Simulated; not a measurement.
## V_Sn in SnO2 (P4_2/mnm), charge −1

Wanted: the geometry of V_Sn at charge −1 in SnO2 (P4_2/mnm), and the states that it brings. We take a cell of 72 host atoms with 1 Sn taken out.

Calculated with an electronic-structure code; plane-wave PAW DFT, PBEsol; relaxation and single points of a defect supercell at fixed charge in a uniform background.

## Step 1: The starting structure

The cell holds 71 atoms: 23 Sn and 48 O. Cell: a = 9.537 Å, b = 9.538 Å, c = 9.634 Å, α = 90.0°, β = 90.0°, γ = 90.0°. It derives from SnO2 (space group P4_2/mnm). Nearest the centre at fractional (0.500, 0.500, 0.667): O18 at 2.07 Å, O68 at 2.07 Å, O47 at 2.07 Å, O28 at 2.07 Å, O53 at 2.07 Å, O34 at 2.07 Å, Sn62 at 3.21 Å, Sn56 at 3.21 Å. The cell carries charge −1.

Known beforehand: the electronic dielectric constant, (4.60, 4.60, 4.91), and the static one, (13.48, 13.48, 10.41), from a response run on this crystal (DFPT, PBEsol) at that run's own cell.

The cell's shortest repeat is 9.5 Å.

Spin is on, and the cell's moment is fixed at 1 μB.

## Step 2: Geometry, PBEsol

Each atom starts 0.05 Å or so off its site in a random direction: a symmetric start keeps its symmetry, and would miss off-centre moves and Jahn–Teller distortions. Forces are taken at one point at (¼, ¼, ¼). The cell holds 1 electron more than the neutral one, with a uniform background that keeps it neutral on the whole. The electron count is odd, so at least one spin is unpaired; this run locks the moment at 1 μB.

qm1_M1.relax/input.yaml reads:

```yaml
crystal:
  lattice:
    - [9.53658641, 0.0, 0.0]
    - [0.0, 9.53787139, 0.0]
    - [0.0, 0.0, 9.63413874]
  atoms:
    - { symbol: Sn, position: [0.25, 0.25, 0.16666667] }
    - { symbol: Sn, position: [0.0, 0.0, 0.0] }
    - { symbol: O, position: [0.1531256, 0.15317046, 0.0] }
    - { symbol: O, position: [0.4031256, 0.09682954, 0.16666667] }
    - { symbol: O, position: [0.0968744, 0.40317046, 0.16666667] }
    - { symbol: O, position: [0.3468744, 0.34682954, 0.0] }
    - { symbol: Sn, position: [0.25, 0.25, 0.5] }
    - { symbol: Sn, position: [0.0, 0.0, 0.33333333] }
    - { symbol: O, position: [0.1531256, 0.15317046, 0.33333333] }
    - { symbol: O, position: [0.4031256, 0.09682954, 0.5] }
    - { symbol: O, position: [0.0968744, 0.40317046, 0.5] }
    - { symbol: O, position: [0.3468744, 0.34682954, 0.33333333] }
    - { symbol: Sn, position: [0.25, 0.25, 0.83333333] }
    - { symbol: Sn, position: [0.0, 0.0, 0.66666667] }
    - { symbol: O, position: [0.1531256, 0.15317046, 0.66666667] }
    - { symbol: O, position: [0.4031256, 0.09682954, 0.83333333] }
    - { symbol: O, position: [0.0968744, 0.40317046, 0.83333333] }
    - { symbol: O, position: [0.3468744, 0.34682954, 0.66666667] }
    - { symbol: Sn, position: [0.25, 0.75, 0.16666667] }
    - { symbol: Sn, position: [0.0, 0.5, 0.0] }
    - { symbol: O, position: [0.1531256, 0.65317046, 0.0] }
    - { symbol: O, position: [0.4031256, 0.59682954, 0.16666667] }
    - { symbol: O, position: [0.0968744, 0.90317046, 0.16666667] }
    - { symbol: O, position: [0.3468744, 0.84682954, 0.0] }
    - { symbol: Sn, position: [0.25, 0.75, 0.5] }
    - { symbol: Sn, position: [0.0, 0.5, 0.33333333] }
    - { symbol: O, position: [0.1531256, 0.65317046, 0.33333333] }
    - { symbol: O, position: [0.4031256, 0.59682954, 0.5] }
    - { symbol: O, position: [0.0968744, 0.90317046, 0.5] }
    - { symbol: O, position: [0.3468744, 0.84682954, 0.33333333] }
    - { symbol: Sn, position: [0.25, 0.75, 0.83333333] }
    - { symbol: Sn, position: [0.0, 0.5, 0.66666667] }
    - { symbol: O, position: [0.1531256, 0.65317046, 0.66666667] }
    - { symbol: O, position: [0.4031256, 0.59682954, 0.83333333] }
    - { symbol: O, position: [0.0968744, 0.90317046, 0.83333333] }
    - { symbol: O, position: [0.3468744, 0.84682954, 0.66666667] }
    - { symbol: Sn, position: [0.75, 0.25, 0.16666667] }
    - { symbol: Sn, position: [0.5, 0.0, 0.0] }
    - { symbol: O, position: [0.6531256, 0.15317046, 0.0] }
    - { symbol: O, position: [0.9031256, 0.09682954, 0.16666667] }
    - { symbol: O, position: [0.5968744, 0.40317046, 0.16666667] }
    - { symbol: O, position: [0.8468744, 0.34682954, 0.0] }
    - { symbol: Sn, position: [0.75, 0.25, 0.5] }
    - { symbol: Sn, position: [0.5, 0.0, 0.33333333] }
    - { symbol: O, position: [0.6531256, 0.15317046, 0.33333333] }
    - { symbol: O, position: [0.9031256, 0.09682954, 0.5] }
    - { symbol: O, position: [0.5968744, 0.40317046, 0.5] }
    - { symbol: O, position: [0.8468744, 0.34682954, 0.33333333] }
    - { symbol: Sn, position: [0.75, 0.25, 0.83333333] }
    - { symbol: Sn, position: [0.5, 0.0, 0.66666667] }
    - { symbol: O, position: [0.6531256, 0.15317046, 0.66666667] }
    - { symbol: O, position: [0.9031256, 0.09682954, 0.83333333] }
    - { symbol: O, position: [0.5968744, 0.40317046, 0.83333333] }
    - { symbol: O, position: [0.8468744, 0.34682954, 0.66666667] }
    - { symbol: Sn, position: [0.75, 0.75, 0.16666667] }
    - { symbol: Sn, position: [0.5, 0.5, 0.0] }
    - { symbol: O, position: [0.6531256, 0.65317046, 0.0] }
    - { symbol: O, position: [0.9031256, 0.59682954, 0.16666667] }
    - { symbol: O, position: [0.5968744, 0.90317046, 0.16666667] }
    - { symbol: O, position: [0.8468744, 0.84682954, 0.0] }
    - { symbol: Sn, position: [0.75, 0.75, 0.5] }
    - { symbol: Sn, position: [0.5, 0.5, 0.33333333] }
    - { symbol: O, position: [0.6531256, 0.65317046, 0.33333333] }
    - { symbol: O, position: [0.9031256, 0.59682954, 0.5] }
    - { symbol: O, position: [0.5968744, 0.90317046, 0.5] }
    - { symbol: O, position: [0.8468744, 0.84682954, 0.33333333] }
    - { symbol: Sn, position: [0.75, 0.75, 0.83333333] }
    - { symbol: O, position: [0.6531256, 0.65317046, 0.66666667] }
    - { symbol: O, position: [0.9031256, 0.59682954, 0.83333333] }
    - { symbol: O, position: [0.5968744, 0.90317046, 0.83333333] }
    - { symbol: O, position: [0.8468744, 0.84682954, 0.66666667] }
  host:
    repeats: [2, 2, 3]
    atoms:
      - { symbol: Sn, position: [0.5, 0.5, 0.5] }
      - { symbol: Sn, position: [0.0, 0.0, 0.0] }
      - { symbol: O, position: [0.3062512, 0.30634092, 0.0] }
      - { symbol: O, position: [0.8062512, 0.19365908, 0.5] }
      - { symbol: O, position: [0.1937488, 0.80634092, 0.5] }
      - { symbol: O, position: [0.6937488, 0.69365908, 0.0] }
total_charge: -1
basis:
  ecutwfc: 420
  xc_grid: 2
hamiltonian:
  xc: pbesol
  pseudopotentials: { kind: paw, paw: { folder: soft_1 }, xc_functional: pbe }
kpoints:
  mp_grid: { grid: [1, 1, 1], shift: [0.25, 0.25, 0.25] }
magnetization:
  spin_polarized: true
  initial_magnetization: 1
  spin_locking: { lock_magnetization: hard }
scf:
  occupations: { method: fixed }
  max_iter: 80
output:
  forces: true
  charged_corrections:
    epsilon: [4.6, 4.6, 4.91]
    static_epsilon: [13.48, 13.48, 10.41]
    defect_position: [0.5, 0.5, 0.666667]
relax:
  f_tol: 0.02
  max_steps: 80
  random_displacement: { amplitude: 0.05, seed: 5453 }
checkpoint:
  write: "../qm1_M1.relax.run"
  compress: false
  write_wavefunctions: true
  write_every: 100000
```

Launch:

```sh
> dft run input.yaml --threads 4 --pin off --max-ram 15073MiB --backend cpu --events-out ev --progress --plain --runs-dir out
```

Numbers of over 12 decimals in the logs are rounded to 6 here.

What it wrote:

```text
[... repeated set-up lines and file paths are left out, and long positions are rounded to six places ...]
Engine: dft, aarch64-unknown-linux-gnu
Pseudopotentials: kind: paw
Pseudopotential: Sn, paw, valence charge 14, recommended cutoff 420 eV (normal), soft_1/Sn.paw
Pseudopotential: O, paw, valence charge 6, recommended cutoff 420 eV (normal), soft_1/O.paw
Functional definition: PBEsol
  exchange = pbesol_x
  correlation = pbesol_c
Crystal: 71 atoms, lattice volume = 876.309 Å³
Basis set: ecut = 420 eV, 17113 PW (Γ), exchange–correlation on 128×128×144 points (8 copies of the dense FFT grid, shifted against one another)
Bands: 377, of which v1, the nominal top of the filled ones, is band 306 counted from 1 (305 counted from 0)
Symmetry: 1 space group operations
k-points: 1
Non-local potential: Sn, projectors of the file, l = 0: 2, l = 1: 2, l = 2: 2, l = 3: 1
Non-local potential: O, projectors of the file, l = 0: 2, l = 1: 2, l = 2: 1
PAW form: soft (Blöchl's): semilocal exchange-correlation on the pseudo side does not see the compensation charge
PAW frozen core: Sn, regenerated for the run's functional, and the local potential with it (the file was generated under x = pbe(κ = 0.804, μ = 0.219515), c = pbe(β = 0.066725))
PAW frozen core: O, regenerated for the run's functional, and the local potential with it (the file was generated under x = pbe(κ = 0.804, μ = 0.219515), c = pbe(β = 0.066725))
PAW one-centre angular grid: Sn, 590 points (default); XC on 64 Gauss nodes
PAW one-centre angular grid: O, 110 points (default); XC on 64 Gauss nodes
Initial density: superposition of atomic densities (chi_scale 0.1, normalization cell, long waves kept (reshape's long-wave potential 0.46 eV rms))
Starting moments: Σ|m| = 1 μB on 71 of 71 sites
Initial wavefunctions: pseudopotential atomic-orbital guess
Functional: x = pbesol(κ = 0.804, μ = 0.123457), c = pbesol(β = 0.046)
SCF iter   1: F=—  HF=-163752.343815 eV  |F-HF|=—  |Δ(HF+E_count)|=         —  Δρ=4.11e-2 (↑3.43e-2 ↓4.11e-2)  dr2=4.28e1  dr2_m=4.65e-1  M=1.000 μB ∫|m|=1.075 μB  β_m=0.30  ethr=3.10e-3  ⟨swp⟩=4.0  Hψ=2429  notcnv=0  defer=138
preconditioner: auto → Resta (q_TF=auto, 2.569 Å⁻¹)  ε∞=3.5  [insulator: Δε(μ)=0.084 eV  Ē_g=19.507 eV  n_scr=250 (ndim 8)  ℏωp=31.0 eV  f_vac=0.005  ε∞_Penn≈3.5]
spin=Collinear: Resta preconditioning applied to the charge; magnetization (m = ρ↑ − ρ↓) channel mixes plain (no charge-response kernel on spin).
SCF iter   2: F=—  HF=-163749.030859 eV  |F-HF|=—  |Δ(HF+E_count)|=    3.31e0  Δρ=3.63e-2 (↑2.70e-2 ↓3.63e-2)  dr2=3.34e1  dr2_m=4.65e-1  M=1.000 μB ∫|m|=1.093 μB  β_m=0.34  ethr=3.10e-3  ⟨swp⟩=2.0  Hψ=930  notcnv=0  defer=139
SCF iter   3: F=—  HF=-163748.562268 eV  |F-HF|=—  |Δ(HF+E_count)|=   4.69e-1  Δρ=3.12e-2 (↑2.26e-2 ↓3.12e-2)  dr2=2.65e1  dr2_m=3.93e-1  M=1.000 μB ∫|m|=1.175 μB  β_m=0.31  ethr=3.10e-3  ⟨swp⟩=3.0  Hψ=1112  notcnv=0  defer=139
SCF iter   4: F=—  HF=-163747.708437 eV  |F-HF|=—  |Δ(HF+E_count)|=   8.54e-1  Δρ=3.00e-2 (↑1.91e-2 ↓3.00e-2)  dr2=2.60e1  dr2_m=6.49e-1  M=1.000 μB ∫|m|=1.334 μB  β_m=0.27  ethr=3.10e-3  ⟨swp⟩=2.0  Hψ=734  notcnv=0  defer=139
SCF iter   5: F=—  HF=-163746.444187 eV  |F-HF|=—  |Δ(HF+E_count)|=    1.26e0  Δρ=2.30e-2 (↑2.00e-2 ↓2.30e-2)  dr2=2.14e1  dr2_m=1.63e-1  M=1.000 μB ∫|m|=1.119 μB  β_m=0.34  ethr=3.10e-3  ⟨swp⟩=2.0  Hψ=827  notcnv=0  defer=136
SCF iter   6: F=—  HF=-163746.547244 eV  |F-HF|=—  |Δ(HF+E_count)|=   1.03e-1  Δρ=2.84e-2 (↑1.84e-2 ↓2.84e-2)  dr2=2.62e1  dr2_m=5.40e-1  M=1.000 μB ∫|m|=1.160 μB  β_m=0.27  ethr=3.10e-3  ⟨swp⟩=2.0  Hψ=671  notcnv=0  defer=139
SCF iter   7: F=—  HF=-163746.931795 eV  |F-HF|=—  |Δ(HF+E_count)|=   3.85e-1  Δρ=3.07e-2 (↑1.95e-2 ↓3.07e-2)  dr2=3.39e1  dr2_m=5.69e-1  M=1.000 μB ∫|m|=1.148 μB  β_m=0.24  ethr=3.10e-3  ⟨swp⟩=2.0  Hψ=820  notcnv=0  defer=136
SCF iter   8: F=—  HF=-163746.301399 eV  |F-HF|=—  |Δ(HF+E_count)|=   6.30e-1  Δρ=2.78e-2 (↑1.69e-2 ↓2.78e-2)  dr2=2.62e1  dr2_m=5.74e-1  M=1.000 μB ∫|m|=1.326 μB  β_m=0.19  ethr=3.10e-3  ⟨swp⟩=2.0  Hψ=632  notcnv=0  defer=132
SCF iter   9: F=—  HF=-163746.016775 eV  |F-HF|=—  |Δ(HF+E_count)|=   2.85e-1  Δρ=1.97e-2 (↑1.20e-2 ↓1.97e-2)  dr2=1.20e1  dr2_m=4.35e-1  M=1.000 μB ∫|m|=1.507 μB  β_m=0.19  ethr=3.10e-3  ⟨swp⟩=1.5  Hψ=727  notcnv=0  defer=133
SCF iter  10: F=—  HF=-163745.787467 eV  |F-HF|=—  |Δ(HF+E_count)|=   2.29e-1  Δρ=1.63e-2 (↑6.72e-3 ↓1.63e-2)  dr2=5.87e0  dr2_m=3.10e-1  M=1.000 μB ∫|m|=1.762 μB  β_m=0.31  ethr=1.96e-3  ⟨swp⟩=2.0  Hψ=722  notcnv=0  defer=132
SCF iter  11: F=—  HF=-163745.678575 eV  |F-HF|=—  |Δ(HF+E_count)|=   1.09e-1  Δρ=1.02e-2 (↑1.01e-2 ↓1.02e-2)  dr2=2.57e0  dr2_m=4.08e-1  M=1.000 μB ∫|m|=2.222 μB  β_m=0.24  ethr=9.61e-4  ⟨swp⟩=2.0  Hψ=625  notcnv=0  defer=132
SCF iter  12: F=—  HF=-163745.770336 eV  |F-HF|=—  |Δ(HF+E_count)|=   9.18e-2  Δρ=1.29e-2 (↑7.06e-3 ↓1.29e-2)  dr2=3.61e0  dr2_m=1.85e-1  M=1.000 μB ∫|m|=1.622 μB  β_m=0.31  ethr=4.21e-4  ⟨swp⟩=2.0  Hψ=652  notcnv=0  defer=139
SCF iter  13: F=—  HF=-163745.689233 eV  |F-HF|=—  |Δ(HF+E_count)|=   8.11e-2  Δρ=6.17e-3 (↑6.05e-3 ↓6.17e-3)  dr2=7.11e-1  dr2_m=1.68e-1  M=1.000 μB ∫|m|=2.375 μB  β_m=0.33  ethr=4.21e-4  ⟨swp⟩=2.0  Hψ=821  notcnv=0  defer=132
SCF iter  14: F=—  HF=-163745.733305 eV  |F-HF|=—  |Δ(HF+E_count)|=   4.41e-2  Δρ=6.87e-3 (↑4.81e-3 ↓6.87e-3)  dr2=5.78e-1  dr2_m=1.61e-1  M=1.000 μB ∫|m|=2.478 μB  β_m=0.18  ethr=1.16e-4  ⟨swp⟩=2.0  Hψ=650  notcnv=0  defer=139
SCF iter  15: F=—  HF=-163745.756997 eV  |F-HF|=—  |Δ(HF+E_count)|=   2.37e-2  Δρ=6.44e-3 (↑4.17e-3 ↓6.44e-3)  dr2=5.93e-1  dr2_m=1.29e-1  M=1.000 μB ∫|m|=2.565 μB  β_m=0.64  ethr=9.46e-5  ⟨swp⟩=2.0  Hψ=630  notcnv=0  defer=132
SCF iter  16: F=—  HF=-163745.870951 eV  |F-HF|=—  |Δ(HF+E_count)|=   1.14e-1  Δρ=1.01e-2 (↑3.98e-3 ↓1.01e-2)  dr2=2.29e0  dr2_m=1.23e-1  M=1.000 μB ∫|m|=2.607 μB  β_m=0.45  ethr=9.46e-5  ⟨swp⟩=3.0  Hψ=939  notcnv=0  defer=139  recentre
SCF iter  17: F=—  HF=-163745.797994 eV  |F-HF|=—  |Δ(HF+E_count)|=   7.30e-2  Δρ=6.53e-3 (↑5.04e-3 ↓6.53e-3)  dr2=8.58e-1  dr2_m=1.16e-1  M=1.000 μB ∫|m|=2.754 μB  β_m=0.31  ethr=9.46e-5  ⟨swp⟩=2.5  Hψ=1111  notcnv=0  defer=139
SCF iter  18: F=—  HF=-163745.766070 eV  |F-HF|=—  |Δ(HF+E_count)|=   3.19e-2  Δρ=3.68e-3 (↑2.43e-3 ↓3.68e-3)  dr2=3.54e-1  dr2_m=2.52e-2  M=1.000 μB ∫|m|=2.561 μB  β_m=0.24  ethr=9.46e-5  ⟨swp⟩=2.0  Hψ=914  notcnv=0  defer=139
SCF iter  19: F=—  HF=-163745.760208 eV  |F-HF|=—  |Δ(HF+E_count)|=   5.86e-3  Δρ=3.82e-3 (↑1.26e-3 ↓3.82e-3)  dr2=1.42e-1  dr2_m=3.70e-2  M=1.000 μB ∫|m|=2.581 μB  β_m=0.28  ethr=5.79e-5  ⟨swp⟩=2.0  Hψ=637  notcnv=0  defer=139
[...]
SCF iter  11: F=—  HF=-163747.617242 eV  |F-HF|=—  |Δ(HF+E_count)|=   3.26e-6  Δρ=3.63e-5 (↑2.27e-5 ↓3.63e-5)  dr2=3.19e-5  dr2_m=2.58e-6  M=1.000 μB ∫|m|=2.634 μB  β_m=0.39  ethr=1.23e-9  ⟨swp⟩=2.5  Hψ=1088  notcnv=0  defer=132  recentre
SCF iter  12: F=—  HF=-163747.617241 eV  |F-HF|=—  |Δ(HF+E_count)|=   1.34e-6  Δρ=8.20e-6 (↑3.85e-6 ↓8.20e-6)  dr2=8.79e-7  dr2_m=1.40e-7  M=1.000 μB ∫|m|=2.635 μB  β_m=0.44  ethr=1.23e-9  ⟨swp⟩=2.0  Hψ=956  notcnv=0  defer=132
SCF iter  13: F=—  HF=-163747.617241 eV  |F-HF|=—  |Δ(HF+E_count)|=   7.49e-8  Δρ=7.01e-6 (↑3.10e-6 ↓7.01e-6)  dr2=6.47e-7  dr2_m=1.08e-7  M=1.000 μB ∫|m|=2.635 μB  β_m=0.53  ethr=1.44e-10  ⟨swp⟩=2.0  Hψ=911  notcnv=0  defer=132
SCF iter  14: F=—  HF=-163747.617241 eV  |F-HF|=—  |Δ(HF+E_count)|=   8.75e-8  Δρ=9.15e-6 (↑4.11e-6 ↓9.15e-6)  dr2=1.53e-6  dr2_m=1.66e-7  M=1.000 μB ∫|m|=2.635 μB  β_m=0.50  ethr=1.06e-10  ⟨swp⟩=2.5  Hψ=955  notcnv=0  defer=132
SCF iter  15: F=—  HF=-163747.617241 eV  |F-HF|=—  |Δ(HF+E_count)|=   8.83e-8  Δρ=1.41e-5 (↑3.42e-6 ↓1.41e-5)  dr2=3.12e-6  dr2_m=3.29e-7  M=1.000 μB ∫|m|=2.635 μB  β_m=0.32  ethr=1.06e-10  ⟨swp⟩=2.0  Hψ=915  notcnv=0  defer=132
iter 16 did not close the SCF: its close was put off for a magnetic moment that had not settled (scf_convergence_deferred on its scf_iter line)
SCF iter  16: F=-163747.617241 eV  HF=-163747.617241 eV  |F-HF|=2.21e-8  |Δ(HF+E_count)|=   9.09e-8  Δρ=2.09e-6 (↑1.55e-6 ↓2.09e-6)  dr2=5.00e-8  dr2_m=1.68e-8  M=1.000 μB ∫|m|=2.635 μB  β_m=0.52  ethr=1.64e-11  ⟨swp⟩=2.0  Hψ=2101  notcnv=0
SCF iter  17: F=—  HF=-163747.617241 eV  |F-HF|=—  |Δ(HF+E_count)|=   2.08e-8  Δρ=3.60e-6 (↑3.60e-6 ↓1.97e-6)  dr2=2.24e-7  dr2_m=2.90e-8  M=1.000 μB ∫|m|=2.635 μB  β_m=0.41  ethr=8.19e-12  ⟨swp⟩=2.0  Hψ=957  notcnv=0  defer=132  recentre
iter 18 did not close the SCF: its close was put off for a magnetic moment that had not settled (scf_convergence_deferred on its scf_iter line)
SCF iter  18: F=-163747.617241 eV  HF=-163747.617241 eV  |F-HF|=2.70e-8  |Δ(HF+E_count)|=   6.34e-9  Δρ=1.47e-6 (↑1.33e-6 ↓1.47e-6)  dr2=3.68e-8  dr2_m=8.78e-9  M=1.000 μB ∫|m|=2.635 μB  β_m=0.43  ethr=8.19e-12  ⟨swp⟩=1.5  Hψ=1720  notcnv=0
SCF iter  19: F=-163747.617241 eV  HF=-163747.617241 eV  |F-HF|=1.63e-8  |Δ(HF+E_count)|=   3.99e-9  Δρ=9.69e-7 (↑6.76e-7 ↓9.69e-7)  dr2=1.97e-8  dr2_m=2.61e-9  M=1.000 μB ∫|m|=2.635 μB  ethr=6.03e-12  ⟨swp⟩=1.0  Hψ=1716  notcnv=0
SCF 9 converged in 19 iterations: F = -163747.617241 eV  dr2 = 1.97e-8
relax step   9: F+E_penalty+E_count = -163747.61724126 eV  Δ(F+E_penalty+E_count) = -4.504e-4 eV  max|allowed force component| = 1.835e-2 eV/Å  Δτ_max = 0.0050 Å  (19 SCF iters, accepted)
NSCF: frozen V_eff on 1 k-points
the band table was solved once a step of the walk had ended and its energy, with any forces and stress, was formed, with the checks that follow a solve (3289 applications of the Hamiltonian). They found nothing against the state; [...]
SCF converged after 19 iterations
Stability checked in part: among states of this total moment the steps that led to this state did not find it unstable. No probe was made; neither looks for a lower state of another moment (fixed_total_moment; see scf.lower_state_search)
Magnetization: 1.0000 μB (306.0000 up, 305.0000 down)
Absolute magnetization: 2.6554 μB (∫|ρ↑−ρ↓|, with the PAW one-centre terms)
Spin contamination: 0.9179 ħ² per cell (⟨S²⟩ above its minimum at these occupations)
Per-site moments (μB) at R_I (Å): [(-0.000268146, 0.851366), (-7.650184383365534e-5, 0.851639), (0.00121457, 0.853430), [... 68 left out ...]
Free energy (F): -163747.617241 eV
Harris-Foulkes:  -163747.617241 eV  (|F-HF|=1.63e-8)
Internal energy: -163747.617241 eV  (E = F + TS)
E sigma→0 (E₀):  -163747.617241 eV
Fermi energy:    8.491612 (↑ 8.399714, ↓ 8.491612) eV
--- Per-component energies (eV) ---
  E_band       = -1806.497436
  E_kinetic    = 12009.352148
  E_local      = -39151.966414  (includes V_loc(G=0)·N_el)
  E_nonlocal   = 5928.968973
  E_hartree    = 17626.649234
  E_xc         = -6240.993988
  E_vxc        = -6186.386058  (∫ρ·V_xc dr)
  E_paw        = -106446.908582  (= ΣΔE_a)
  E_vpaw       = -9659.809520  (= ΣTr[D̂ρ^β])
  E_aug_tail   = 0.046097  (compensation charges beyond the density's cutoff)
  E_ewald      = -47481.009840
  E_core_change = 8.245129  (= ΣΔE_core)
  E_smearing   = -0.000000  (= −TS)
  E_closure    = 0.000000  (closes the sum)
  E_deformation_potential = -17.014679  (in the stress; not in F)
  Σ components = -163747.617241   (vs F -163747.617241, Δ=0.00e0)
--- Forces (eV/Å), atoms counted from 1 ---
  atom   1  Sn    -0.00269216    -0.00367577     0.00604743
  atom   2  Sn     0.00103533    -0.00059466    -0.00259936
  [... 15 atoms left out ...]
  atom  18  O      0.00080623     0.00035700     0.00010970
  [... 9 atoms left out ...]
  atom  28  O      0.00074335     0.00099215    -0.00431700
  [... 5 atoms left out ...]
  atom  34  O     -0.00017344    -0.00434104    -0.00255285
  [... 1 atom left out ...]
  atom  36  O      0.00464538     0.00089356     0.00291181
  [... 10 atoms left out ...]
  atom  47  O      0.01500673     0.00260332    -0.00084229
  [... 3 atoms left out ...]
  atom  51  O     -0.00026587     0.00370279    -0.00524265
  [... 1 atom left out ...]
  atom  53  O     -0.00083245    -0.00280385    -0.00037318
  [... 2 atoms left out ...]
  atom  56  Sn     0.00173282    -0.00112477    -0.00826436
  [... 5 atoms left out ...]
  atom  62  Sn    -0.01781691     0.01268420    -0.00117408
  [... 5 atoms left out ...]
  atom  68  O     -0.00658586    -0.01215294     0.00604426
  [... 3 atoms left out ...]
  max |Σ_I F_I| component: 4.13e-5 eV/Å
--- Charged-cell corrections in eV (Makov–Payne, q = -1.000 e, ε = [13.480, 13.480, 10.410]) ---
  F (periodic)     = -163747.617241  (uncorrected; the corrections below are reported, never added to it)
  E_corr1          = +0.171457  (monopole, q²α_M/2ε̄L, of the cell on which ε is isotropic)
  F Makov-Payne    = -163747.445784  (F + E_corr1; no measured alignment; for a localised charge, not one spread in a band: unchecked)
  no potential alignment in this run, which stands beside a crystal: run the host's input off dft write-host-input, and read the two finished runs by dft place-levels (neither reads a slab, a wire or a sheet, whose cell leaves a vacuum)
--- Band table (eV) ---
  k-point 0 ↑: bands = ["-12.4083", "-12.3762", "-12.2831", "-12.2685", [... 369 left out ...] "19.3755", "19.4505", "19.4700", "19.5321"]
  k-point 0 ↓: bands = ["-12.4086", "-12.3748", "-12.2800", "-12.2640", [... 369 left out ...] "19.3854", "19.4600", "19.4771", "19.5365"]
--- Relaxed structure (9 steps of the walk, 8 accepted, 0 SCFs on fresh bases) ---
  F+E_penalty+E_count = -163747.61724126 eV   max|allowed force component| = 1.835e-2 eV/Å
  atoms:
    - { symbol: Sn, position: [0.249318, 0.249056, 0.166822] }
    - { symbol: Sn, position: [-0.000278, -0.000670, -0.000455] }
    [... 15 atoms left out ...]
    - { symbol: O, position: [0.346448, 0.346340, 0.667204] }
    [... 9 atoms left out ...]
    - { symbol: O, position: [0.405647, 0.608998, 0.489471] }
    [... 5 atoms left out ...]
    - { symbol: O, position: [0.405445, 0.608017, 0.844961] }
    [... 1 atom left out ...]
    - { symbol: O, position: [0.340838, 0.850955, 0.666663] }
    [... 10 atoms left out ...]
    - { symbol: O, position: [0.605414, 0.403819, 0.491395] }
    [... 3 atoms left out ...]
    - { symbol: O, position: [0.653772, 0.148640, 0.666523] }
    [... 1 atom left out ...]
    - { symbol: O, position: [0.607439, 0.405722, 0.844048] }
    [... 2 atoms left out ...]
    - { symbol: Sn, position: [0.499421, 0.499063, -0.002575] }
    [... 5 atoms left out ...]
    - { symbol: Sn, position: [0.500199, 0.498662, 0.338182] }
    [... 5 atoms left out ...]
    - { symbol: O, position: [0.650476, 0.652243, 0.665751] }
    [... 3 atoms left out ...]
```

Elapsed: 11 min, on 4 threads of Arm Neoverse V2, shared host; peak memory 3.6 GiB.

(Continued in part 2 of 2.)

[Logs are printed without paths, hosts, clocks, repeated set-up lines and the standing remarks that a program may print on its own settings, such as how far it seeks lower states.]

[Hosts, paths, dates, database ids (printed as entryN), source tags and the programs' standing remarks are cut or masked in the printed files.]

[A defect's name tells the site on which it was built; relaxed atoms can leave that site.]

[For some hosts the program warned that the k-mesh of the response run may be too coarse for force constants and the static dielectric constant; such warnings are not shown here.]
